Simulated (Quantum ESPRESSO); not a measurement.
# Angle-resolved view of the (100) face of rock-salt TaN (8-atom slab), part 5 of 5

Wanted: the bands by layer, the work function or ionisation potential, and valence spectra of the (100) face of rock-salt TaN (8-atom slab). Spin–orbit coupling is left out of the bands unless a step names it.

Quantum ESPRESSO 7.5; DFT, PBEsol, plane waves, ultrasoft GBRV pseudopotentials, scalar-relativistic.

So far, work function, upper face (eV): step 4 (planar potential and vacuum level) 3.48.

## Step 6: Bands by layer (continued)

A(k,E), total, spin up over k along the path and E. Zero: Fermi level.

Ten even steps from '_' (0.0 eV⁻¹) to '@' (7.6 eV⁻¹), each cell a mean:
```
==--++====::..____::--****####++**##++**++++--____..::--****
======++==++::..::--::**@@@@****==--++++++--++--..----::##@@
....::------======..::==++========::____==--..====--..::++++
______====..::==--::------==--__________::==..::==--::==::--
______..==::--==--::::::::....::________::==::--==--::::::::
______..--==::::::::--==----..__....__....--==::::::::--==--
________..--......::--::....::..__..........--......::--....
____..::--::::____----::______::..__::::::::::::____----..__
----::..__..----====--______....::::..______..----++==--____
..__..____::------::..____________::__..____::--::--::..____
__________....::....__________..____::..__..::..::....______
__________..::::..::__________________::::....::::....______
__..____..__::##++..________________..________::##==________
==::__..____..::--::____________....__________::::==..______
::::--______++::::::______________..__________==::::..______
##==::--::====**====____________::--::..__..====**====______
****++********@@%%==**..____..==++++--====++****@@%%++++..__
..--......--==::--++--++====----::..======----==::======++==
::::--..--==--__..==::--======::..----::....==--__..==::--==
%%++++**++==..____::++........--****======**==..____--==....
====--==--::..::::..==++----==++==--==++++--::..::..::++==--
__::..::::..........::========::::::--==----..........--====
```
Columns: k along the path (Å⁻¹) from 0 to 5.76 (not evenly spaced); rows upwards: E (eV) from -7.7 to 2.50.

A(k,E), total, spin dn over k along the path and E. Zero: Fermi level.

Ten even steps from '_' (0.0 eV⁻¹) to '@' (7.6 eV⁻¹), each cell a mean:
```
==--++====::..____::--****####++**##++**++++--____..::--****
======++==++::..::--::**@@@@****==--++++++--++--..----::##@@
....::------======..::==++========::____==--..====--..::++++
______====..::==--::------==--__________::==..::==--::==::--
______..==::--==--::::::::....::________::==::--==--::::::::
______..--==::::::::--==----..__....__....--==::::::::--==--
________..--......::--::....::..__..........--......::--....
____..::--::::____----::______::..__::::::::::::____----..__
----::..__..----====--______....::::..______..----++==--____
..__..____::------::..____________::__..____::--::--::..____
__________....::....__________..____::..__..::..::....______
__________..::::..::__________________::::....::::....______
__..____..__::##++..________________..________::##==________
==::__..____..::--::____________....__________::::==..______
::::--______++::::::______________..__________==::::..______
##==::--::====**====____________::--::..__..====**====______
****++********@@%%==**..____..==++++--====++****@@%%++++..__
..--......--==::--++--++====----::..======----==::======++==
::::--..--==--__..==::--======::..----::....==--__..==::--==
%%++++**++==..____::++........--****======**==..____--==....
====--==--::..::::..==++----==++==--==++++--::..::..::++==--
__::..::::..........::========::::::--==----..........--====
```
Columns: k along the path (Å⁻¹) from 0 to 5.76 (not evenly spaced); rows upwards: E (eV) from -7.7 to 2.50.

A(k,E), top over k along the path and E. Zero: Fermi level.

Ten even steps from '0' (0.0 eV⁻¹) to '9' (5.5 eV⁻¹), each cell a mean:
```
334342000235667556455520002366
443435212326874533455352122278
112332343124443332004213431254
000331242232232000002402422422
000142333222201200001322332221
001124222233231011011242222333
000013111121102101111131112210
001222200221000210222221002210
222001223320001022100012233200
101001322200000001010013221000
000001111100000100110011111000
000001122100000000011101211000
010010196000000000100002950000
420100134200000011000002241000
223001622200000001000005222000
853335423510000034310154335000
766787666571001566345775666710
141113211447554431555432124565
114123100124555213321131002245
223541000131111254343410001311
111210011023223321212110110232
001110000011111111122200000111
```
Columns: k along the path (Å⁻¹) from 0 to 5.76 (not evenly spaced); rows upwards: E (eV) from -7.7 to 2.50.

A(k,E), middle over k along the path and E. Zero: Fermi level.

Ten even steps from '_' (0.0 eV⁻¹) to '@' (9.3 eV⁻¹), each cell a mean:
```
::..--::::..______....----====::--==::==::::::______..::----
::::--::::--....::::__==****==----::::::::..--....::..__==**
____..::::::::::::__..::--..::----..____::....::::..__..::::
______--::..::--::......::--::__________::::__..--::..::..--
______..::..::--::........____..________..::....--::........
______..--::......__..--..::____________..::::..........--..
________..::______......____..__________....::______..::..__
______..::....____::::..______..____......::....____::::..__
::::..____..::------::__________....________..::----::::____
..________::::::::....____________..________::::::......____
__________......__..________________..______..__..__..______
__________....____::__________________..........____..______
____________........__________________________......________
______..________..________________________________..________
____..______......____________________________......________
....________..**==____________________________..##--________
::..........::%%##..__________......__........--%%**..______
__________..==::----________________________..==::==::______
::::....::--==__..++..____________....____..--==__::++______
@@**++==--++::____--==________::====--::--==++..__..====____
**++======::..::....++==------++====++**++==::..::..::++==--
__--..::::..........::++**++**::::::----::::::........::++**
```
Columns: k along the path (Å⁻¹) from 0 to 5.76 (not evenly spaced); rows upwards: E (eV) from -7.7 to 2.50.

Peaks of A(k,E) at the labelled points: for each region the eleven nearest the zero at most, each over 6 % of that point's highest, and the highest may be left out; weight and spread sum the levels within three half widths or 0.3 eV, so near peaks share levels. Peaks of the spectral function, the first 40 of 128 rows:

| point | weight on | E (eV) | A (1/eV) | weight near the peak | rms spread of levels (eV) |
| --- | --- | --- | --- | --- | --- |
| (½,0) | total | -6.72 | 18.64 | 8 | 0.072 |
| (½,0) | total | -6.42 | 15.07 | 8 | 0.141 |
| (½,0) | total | -5.3 | 14.05 | 4 | 0 |
| (½,0) | total | -4.9 | 15.23 | 8 | 0.138 |
| (½,0) | total | -4.62 | 14.75 | 8 | 0.138 |
| (½,0) | total | -3.9 | 13.24 | 4 | 0 |
| (½,0) | total | -1.62 | 12.74 | 4 | 0 |
| (½,0) | total | 1.74 | 13.34 | 4 | 0 |
| (½,0) | total | 2.22 | 13.4 | 4 | 0 |
| (½,0) | top | -6.7 | 2.411 | 1.386 | 0.159 |
| (½,0) | top | -6.42 | 2.323 | 1.246 | 0.141 |
| (½,0) | top | -5.3 | 4.803 | 1.339 | 0 |
| (½,0) | top | -4.9 | 7.215 | 3.598 | 0.137 |
| (½,0) | top | -4.64 | 6.083 | 3.598 | 0.137 |
| (½,0) | top | -3.9 | 6.041 | 1.837 | 0 |
| (½,0) | top | -1.62 | 3.515 | 1.101 | 0 |
| (½,0) | top | 1.74 | 4.179 | 1.253 | 0 |
| (½,0) | top | 2.22 | 4.424 | 1.33 | 0 |
| (½,0) | middle | -6.82 | 15.31 | 6.476 | 0.071 |
| (½,0) | middle | -6.42 | 10.43 | 5.507 | 0.141 |
| (½,0) | middle | -5.3 | 4.441 | 1.321 | 0 |
| (½,0) | middle | -4.62 | 2.597 | 0.804 | 0.067 |
| (½,0) | middle | -3.9 | 1.159 | 0.325 | 0 |
| (½,0) | middle | -1.62 | 5.712 | 1.797 | 0 |
| (½,0) | middle | 1.74 | 4.987 | 1.494 | 0 |
| (½,0) | middle | 2.22 | 4.554 | 1.34 | 0 |
| Γ | total | -5.02 | 20.75 | 12 | 0.169 |
| Γ | total | -4.78 | 16.66 | 10 | 0.127 |
| Γ | total | -4.44 | 8.428 | 2 | 0 |
| Γ | total | -3.26 | 26.13 | 10 | 0.104 |
| Γ | total | -2.14 | 7.128 | 2 | 0 |
| Γ | total | -1.56 | 13.19 | 4 | 0 |
| Γ | total | -0.22 | 6.921 | 2 | 0 |
| Γ | total | 0.32 | 7.729 | 2 | 0 |
| Γ | total | 0.7 | 14.28 | 6 | 0.126 |
| Γ | total | 0.96 | 8.832 | 6 | 0.126 |
| Γ | total | 1.42 | 13.13 | 4 | 0.013 |
| Γ | top | -5.08 | 4.397 | 2.374 | 0.116 |
| Γ | top | -4.78 | 2.088 | 1.539 | 0.128 |
| Γ | top | -4.44 | 2.452 | 0.654 | 0 |

States with weight above 0.08 nearest the zero at (½,0) of the zone, within the window kept, -7.9 to 2.6 eV (levels that the program groups as degenerate share a row):

| E (eV) | weight, total | weight, top | weight, middle | spin |
| --- | --- | --- | --- | --- |
| -4.62 | 2.00 | 0.81 | 0.38 | down |
| -4.62 | 2.00 | 0.81 | 0.38 | up |
| -3.90 | 2.00 | 0.92 | 0.16 | down |
| -3.90 | 2.00 | 0.92 | 0.16 | up |
| -1.61 | 2.00 | 0.55 | 0.90 | down |
| -1.61 | 2.00 | 0.55 | 0.90 | up |
| 1.75 | 2.00 | 0.63 | 0.75 | down |
| 1.75 | 2.00 | 0.63 | 0.75 | up |
| 2.22 | 2.00 | 0.67 | 0.67 | down |
| 2.22 | 2.00 | 0.67 | 0.67 | up |

States with weight above 0.08 nearest the zero at Γ of the zone, within the window kept, -7.9 to 2.6 eV (levels that the program groups as degenerate share a row):

| E (eV) | weight, total | weight, top | weight, middle | spin |
| --- | --- | --- | --- | --- |
| -0.21 | 1.00 | 0.36 | 0.29 | down |
| -0.21 | 1.00 | 0.36 | 0.29 | up |
| 0.32 | 1.00 | 0.13 | 0.75 | down |
| 0.32 | 1.00 | 0.13 | 0.75 | up |
| 0.70 | 2.00 | 0.69 | 0.65 | down |
| 0.70 | 2.00 | 0.69 | 0.65 | up |
| 0.97 | 1.00 | 0.29 | 0.44 | down |
| 0.97 | 1.00 | 0.29 | 0.44 | up |
| 1.40 | 1.00 | 0.45 | 0.09 | down |
| 1.40 | 1.00 | 0.45 | 0.09 | up |

States with weight above 0.08 nearest the zero at (0,½) of the zone, within the window kept, -7.9 to 2.6 eV (levels that the program groups as degenerate share a row):

| E (eV) | weight, total | weight, top | weight, middle | spin |
| --- | --- | --- | --- | --- |
| 0.02 | 2.00 | 0.67 | 0.71 | down |
| 0.02 | 2.00 | 0.67 | 0.71 | up |
| 0.97 | 2.00 | 0.53 | 1.02 | down |
| 0.97 | 2.00 | 0.53 | 1.02 | up |
| 1.59 | 2.00 | 0.88 | 0.26 | down |
| 1.59 | 2.00 | 0.88 | 0.26 | up |
| 1.94 | 2.00 | 0.28 | 1.47 | down |
| 1.94 | 2.00 | 0.28 | 1.47 | up |
| 1.97 | 2.00 | 0.74 | 0.55 | down |
| 1.97 | 2.00 | 0.74 | 0.55 | up |

States with weight above 0.08 nearest the zero at (½,½) of the zone, within the window kept, -7.9 to 2.6 eV (levels that the program groups as degenerate share a row):

| E (eV) | weight, total | weight, top | weight, middle | spin |
| --- | --- | --- | --- | --- |
| 0.02 | 2.00 | 0.67 | 0.71 | down |
| 0.02 | 2.00 | 0.67 | 0.71 | up |
| 0.97 | 2.00 | 0.53 | 1.02 | down |
| 0.97 | 2.00 | 0.53 | 1.02 | up |
| 1.59 | 2.00 | 0.88 | 0.26 | down |
| 1.59 | 2.00 | 0.88 | 0.26 | up |
| 1.94 | 2.00 | 0.28 | 1.47 | down |
| 1.94 | 2.00 | 0.28 | 1.47 | up |
| 1.97 | 2.00 | 0.74 | 0.55 | down |
| 1.97 | 2.00 | 0.74 | 0.55 | up |

## Step 7: Outcome

| Item | Value |
| --- | --- |
| work function | 3.48 eV |
| Ta 5d centre of the filled part above −10 eV, from the plotted curve, layer 3 | -4.49 eV |
| Ta 5d centre of the filled part above −10 eV, from the plotted curve, layer 1 | -4.20 eV |

The Fermi level of the (100) face of rock-salt TaN (8-atom slab) lies 3.48 eV below the vacuum. Only the strongest levels a point were stored, too few to count surface states. At 21.2 eV the valence spectrum has its highest listed peaks within 10.8 eV at 0.2 eV (Ta 5d), 0.9 eV (Ta 5d), 5.3 eV (N 2p), 6.7 eV (N 2p) and 8.5 eV (N 2p). At 1486.7 eV the valence spectrum has its highest listed peaks within 13 eV at 0.2 eV (Ta 5d), 0.9 eV (Ta 5d), 5.3 eV (Ta 5d), 6.1 eV (Ta 5d) and 6.7 eV (Ta 5d). The shell named is the one with most of the intensity, cross sections included, not always the one with most states there. Small or evenly spaced maxima in the DOS and spectra can be ripples of the k-mesh or the slab's few quantum-well levels. Spin–orbit coupling is left out, which matters for the heavy atoms here. The slab's own atoms span 6.9 Å, so bulk bands appear as a few quantum-well levels, and states of the two faces can mix.

Wall times in the study that this comes from, which may hold more runs than are used here (TaN, 8 atoms, cutoff 544.2 eV), on shared hosts:

| program | run | level | k-mesh | hardware | wall time |
| --- | --- | --- | --- | --- | --- |
| Quantum ESPRESSO's pw.x | relaxation of atoms | PBEsol, spin-polarised | 10×10×1 | 4 MPI ranks of Arm Neoverse V1 | 16 min |
| Quantum ESPRESSO's pw.x | SCF | PBEsol, spin-polarised | 12×12×1 | 4 MPI ranks of Arm Neoverse V1 | 2.8 min |
| Quantum ESPRESSO's pp.x and average.x | post-processing | PBEsol | 12×12×1 | 1 thread of Arm Neoverse V1 | 2.2 s |
| Quantum ESPRESSO's projwfc.x | projections | PBEsol | 12×12×1 | 4 MPI ranks of Arm Neoverse V1 | 2.9 s |
| Quantum ESPRESSO's pw.x | bands at fixed density | PBEsol, spin-polarised | – | 4 MPI ranks of Arm Neoverse V1 | 1.7 min |

Each time is that of one step. Some steps read the files of earlier runs, which need not all be listed here.

[Logs are printed without paths, hosts, clocks, repeated set-up lines and the standing remarks that a program may print on its own settings, such as how far it seeks lower states.]

[Hosts, paths, dates, database ids (printed as entryN), source tags and the programs' standing remarks are cut or masked in the printed files.]

[Maps of the electrostatic potential energy from the unnamed code leave out the sawtooth potential of an applied field or a dipole correction, so their vacuum need not be flat; work functions include it.]
